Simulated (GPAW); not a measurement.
## HgS (Metacinnabar): what the settings do to the optical spectrum

How far do the settings move the optical read-outs of HgS (Metacinnabar)?

Calculated with GPAW 26.7.0; DFT, LDA, plane-wave PAW (GPAW data sets), scalar-relativistic, RPA, optical limit.

Report form: the programs' logs are mostly left out.

**1. Set-up**

The structure is cubic, space group F-43m (No. 216). The conventional cell has a = 5.852 Å, b = 5.852 Å, c = 5.852 Å, α = 90.00°, β = 90.00°, γ = 90.00°. Nearest to Hg lie 4 S at 2.53 Å. S has 4 Hg at 2.53 Å nearest. Farther neighbours and most contacts between anions are not listed.

**2. Ground state**

The self-consistent density comes first; it also tells whether there is a gap, which decides the occupations and the need for a Drude term.

This step: DFT, LDA, plane-wave PAW (GPAW data sets), scalar-relativistic, ground state (GPAW 26.7.0).

Contents of gs.py:

```python
from ase import Atoms
from ase.dft.bandgap import bandgap
from gpaw import GPAW, PW, FermiDirac

atoms = Atoms(['Hg', 'S'],
              cell=[[0.000000000000, 2.925850000000, 2.925850000000],
                    [2.925850000000, 0.000000000000, 2.925850000000],
                    [2.925850000000, 2.925850000000, 0.000000000000]],
              scaled_positions=[[0.000000000000, 0.000000000000, 0.000000000000],
                                [0.750000000000, 0.750000000000, 0.750000000000]],
              pbc=[True, True, True])
atoms.calc = GPAW(mode=PW(450), xc='LDA', kpts={'size': (7, 7, 7), 'gamma': True},
                  occupations=FermiDirac(0.05), maxiter=150, txt='gs.txt')
print('energy (eV)', atoms.get_potential_energy())
print('Fermi level (eV)', atoms.calc.get_fermi_level())
print('valence electrons', atoms.calc.get_number_of_electrons())
print('gap (eV)', bandgap(atoms.calc, output=None)[0])
print('direct gap (eV)', bandgap(atoms.calc, direct=True, output=None)[0])
atoms.calc.write('gs.gpw')
```

On the command line:

```console
$ OMP_NUM_THREADS=1 python gs.py
```

It took 10 s on 1 thread of Arm Neoverse V1, shared host; peak memory 0.14 GiB.

Read-outs, printed or worked out from the files:

```
energy       : -6.770 eV
Fermi energy : 4.169 eV
electrons    : 24
```

There are states at the Fermi level within the smearing, so the occupations stay smeared and the carriers get a Drude term.

**3. Bands for the response**

The response needs many more empty bands than the density does.

This step: DFT, LDA, plane-wave PAW (GPAW data sets), scalar-relativistic, bands at fixed density (GPAW 26.7.0).

Contents of nscf.py:

```python
from ase.dft.bandgap import bandgap
from gpaw import GPAW, FermiDirac

calc = GPAW('gs.gpw').fixed_density(kpts={'size': (16, 16, 16), 'gamma': True}, nbands=44, convergence={'bands': 38},
                                    occupations=FermiDirac(0.05), txt='nscf.txt')
print('gap (eV)', bandgap(calc, output=None)[0])
print('direct gap (eV)', bandgap(calc, direct=True, output=None)[0])
print('top band over the Fermi level (eV)', min(calc.get_eigenvalues(kpt=k)[37] for k in range(len(calc.get_ibz_k_points()))) - calc.get_fermi_level())
calc.write('full.gpw', mode='all')
```

On the command line:

```console
$ OMP_NUM_THREADS=1 python nscf.py
```

Wall time 3.3 min (1 thread); peak memory 0.31 GiB.

**4. Dielectric function, RPA**

Transitions between filled and empty bands, summed over the zone, give the optical response, so mesh, band count and broadening shape it.

The induced potential is part of this response.

This step: DFT, LDA, plane-wave PAW (GPAW data sets), scalar-relativistic, RPA, optical limit (GPAW 26.7.0).

Contents of df.py:

```python
from gpaw.response.df import DielectricFunction

df = DielectricFunction('full.gpw', frequencies={'type': 'nonlinear', 'domega0': 0.03, 'omega2': 8},
                        ecut=50,
                        eta=0.2,
                        nbands=38,
                        rate=0.05,
                        txt='df.txt')
for direction in ['x']:
    df.get_dielectric_function(xc='RPA', direction=direction, filename=f'df_{direction}.csv')
```

On the command line:

```console
$ OMP_NUM_THREADS=1 python df.py
```

The job ended after 32 s (1 thread; peak memory 0.32 GiB).

Numbers from this step:

```
main peak of the optical conductivity above 1 eV, first axis : 5.556 eV
```

The Im ε, E ∥ x has structure finer than the step of the table below, so its rows give means over 0.5 eV, whole bins alone (the curve runs from 0.305 to 15.0 eV). Peaks (eV: height): 2.70: 6.95, 5.51: 7.05, 6.93: 5.53.

Table of Im ε, E ∥ x by photon energy; means over each step:

```csv
photon energy (eV),"Im ε, E ∥ x"
1.0,4.41
1.5,4.53
2.0,5.16
2.5,6.58
3.0,6.26
3.5,5.17
4.0,4.45
4.5,4.30
5.0,4.92
5.5,6.67
6.0,5.31
6.5,4.70
7.0,5.25
7.5,4.84
8.0,4.38
8.5,3.25
9.0,2.62
9.5,2.30
10.0,2.25
10.5,2.01
11.0,1.56
11.5,1.42
12.0,1.21
12.5,1.27
13.0,1.30
13.5,1.15
14.0,0.966
14.5,0.804
```

**5. Local-field cutoff, 100 eV**

The size of the dielectric matrix is changed.

Changes to df.py since step 4:

```diff
@@ -3,3 +3,3 @@
 df = DielectricFunction('full.gpw', frequencies={'type': 'nonlinear', 'domega0': 0.03, 'omega2': 8},
-                        ecut=50,
+                        ecut=100,
                         eta=0.2,
```

On the command line:

```console
$ OMP_NUM_THREADS=1 python df.py
```

Wall time 36 s (1 thread); peak memory 0.57 GiB.

Read-outs, printed or worked out from the files:

```
main peak of the optical conductivity above 1 eV, first axis : 5.560 eV
```

The Im ε has structure finer than the step of the table below, so its rows give means over 0.5 eV, whole bins alone (the curve runs from 0.305 to 15.0 eV). Peaks (eV: height): base run 2.70: 6.95, 5.51: 7.05, 6.93: 5.53; local-field cutoff, 100 eV 2.70: 6.86, 5.51: 7.08, 6.93: 5.55.

The runs together. The Im ε by photon energy; means over each step:

```csv
photon energy (eV),base run,"local-field cutoff, 100 eV"
1.0,4.41,4.37
1.5,4.53,4.47
2.0,5.16,5.07
2.5,6.58,6.48
3.0,6.26,6.20
3.5,5.17,5.14
4.0,4.45,4.43
4.5,4.30,4.28
5.0,4.92,4.91
5.5,6.67,6.70
6.0,5.31,5.37
6.5,4.70,4.74
7.0,5.25,5.27
7.5,4.84,4.86
8.0,4.38,4.39
8.5,3.25,3.25
9.0,2.62,2.60
9.5,2.30,2.27
10.0,2.25,2.24
10.5,2.01,2.05
11.0,1.56,1.57
11.5,1.42,1.42
12.0,1.21,1.21
12.5,1.27,1.27
13.0,1.30,1.30
13.5,1.15,1.15
14.0,0.966,0.968
14.5,0.804,0.808
```

The conductivity's main peak above 1 eV stays at 5.56 eV, at about the same cost with the bands' step included (this step alone took 36 s, against 32 s).

**6. Fewer bands**

The geometry of step 4 again, with the band count changed.

How many empty bands does the window need?

Changes to df.py since step 5:

```diff
@@ -3,5 +3,5 @@
 df = DielectricFunction('full.gpw', frequencies={'type': 'nonlinear', 'domega0': 0.03, 'omega2': 8},
-                        ecut=100,
+                        ecut=50,
                         eta=0.2,
-                        nbands=38,
+                        nbands=20,
                         rate=0.05,
```

On the command line:

```console
$ OMP_NUM_THREADS=1 python df.py
```

It took 17 s on 1 thread; peak memory 0.32 GiB.

The runs together. Im ε against photon energy; read off at these points:

```csv
photon energy (eV),base run,fewer bands
0.50,4.18,4.18
1.00,4.55,4.54
1.50,4.69,4.68
2.00,5.27,5.25
2.50,6.65,6.60
2.70,6.95,6.91
3.00,6.19,6.16
3.50,5.09,5.05
4.00,4.31,4.26
4.50,4.38,4.32
5.00,4.87,4.74
5.50,7.02,6.82
6.00,5.23,5.10
6.50,4.57,4.41
6.93,5.53,5.34
7.00,5.43,5.27
7.50,4.90,4.79
8.00,4.43,4.42
8.50,3.20,3.28
9.00,2.60,2.66
9.50,2.31,2.36
10.00,2.25,2.29
10.50,2.00,2.13
11.00,1.54,1.63
11.50,1.44,-
12.00,1.18,-
12.50,1.28,-
13.00,1.31,-
13.50,1.15,-
14.00,0.974,-
14.50,0.815,-
```

The conductivity's main peak above 1 eV stays at 5.56 eV, at about the same cost with the bands' step included (this step alone took 17 s, against 32 s).

**7. Broadening, 0.02 eV**

The broadening is typed; it stands in for lifetimes and for the finite mesh, and it sets peak heights.

Changes to df.py since step 6:

```diff
@@ -4,4 +4,4 @@
                         ecut=50,
-                        eta=0.2,
-                        nbands=20,
+                        eta=0.02,
+                        nbands=38,
                         rate=0.05,
```

On the command line:

```console
$ OMP_NUM_THREADS=1 python df.py
```

Elapsed: 31 s, on 1 thread; peak memory 0.32 GiB.

The sum runs over mesh points 0.12 Å⁻¹ apart with no interpolation, so peaks are partly noise of the mesh, and the Drude plasma energy, a sum over the Fermi surface, isn't converged.

The Im ε has structure finer than the step of the table below, so its rows give means over 0.5 eV, whole bins alone (the curve runs from 0.305 to 15.0 eV). Peaks (eV: height): base run 2.70: 6.95, 5.51: 7.05, 6.93: 5.53; broadening, 0.02 eV 0.34: 22.5, 0.88: 10.1, 2.06: 9.10, 2.36: 12.5, 2.70: 11.7, 2.90: 10.4, 5.51: 11.0.

The runs together. Table of Im ε by photon energy; means over each step:

```csv
photon energy (eV),base run,"broadening, 0.02 eV"
1.0,4.41,5.07
1.5,4.53,4.64
2.0,5.16,4.89
2.5,6.58,7.92
3.0,6.26,6.68
3.5,5.17,5.08
4.0,4.45,4.51
4.5,4.30,4.18
5.0,4.92,4.57
5.5,6.67,8.17
6.0,5.31,5.17
6.5,4.70,4.37
7.0,5.25,5.85
7.5,4.84,5.14
8.0,4.38,4.78
8.5,3.25,3.03
9.0,2.62,2.53
9.5,2.30,2.20
10.0,2.25,2.27
10.5,2.01,2.08
11.0,1.56,1.43
11.5,1.42,1.43
12.0,1.21,1.07
12.5,1.27,1.27
13.0,1.30,1.37
13.5,1.15,1.17
14.0,0.966,0.950
14.5,0.804,0.775
```

**8. What came out**

```yaml
main_peak_of_the_optical_conductivity_above_1_ev_first_axis: 5.56 eV
```

In words: The conductivity's main peak above 1 eV changes by under 1 % in “local-field cutoff, 100 eV” and “fewer bands”. The carriers' damping of 0.05 eV is typed, not computed; it shapes the response at the lowest energies. Spin-orbit coupling is left out although heavy atoms are present. The sum runs over mesh points, so small or evenly spaced maxima can still be ripples of the mesh. In this version of GPAW the matrix elements of the optical limit are incomplete, which can lower ε − 1 by up to a tenth where first-row anions or d states rule, and shift it by more in d metals. GPAW's carrier term has the form −ωp²/(ω + i·rate)², which damps like twice the rate and fails at low energy, so the curves leave the lowest energies out.

[Machine, clock and banner lines and Python warnings are left out of the logs.]

[Logs are printed without paths, hosts, clocks, repeated set-up lines and the standing remarks that a program may print on its own settings, such as how far it seeks lower states.]

[Hosts, paths, dates, database ids (printed as entryN), source tags and the programs' standing remarks are cut or masked in the printed files.]
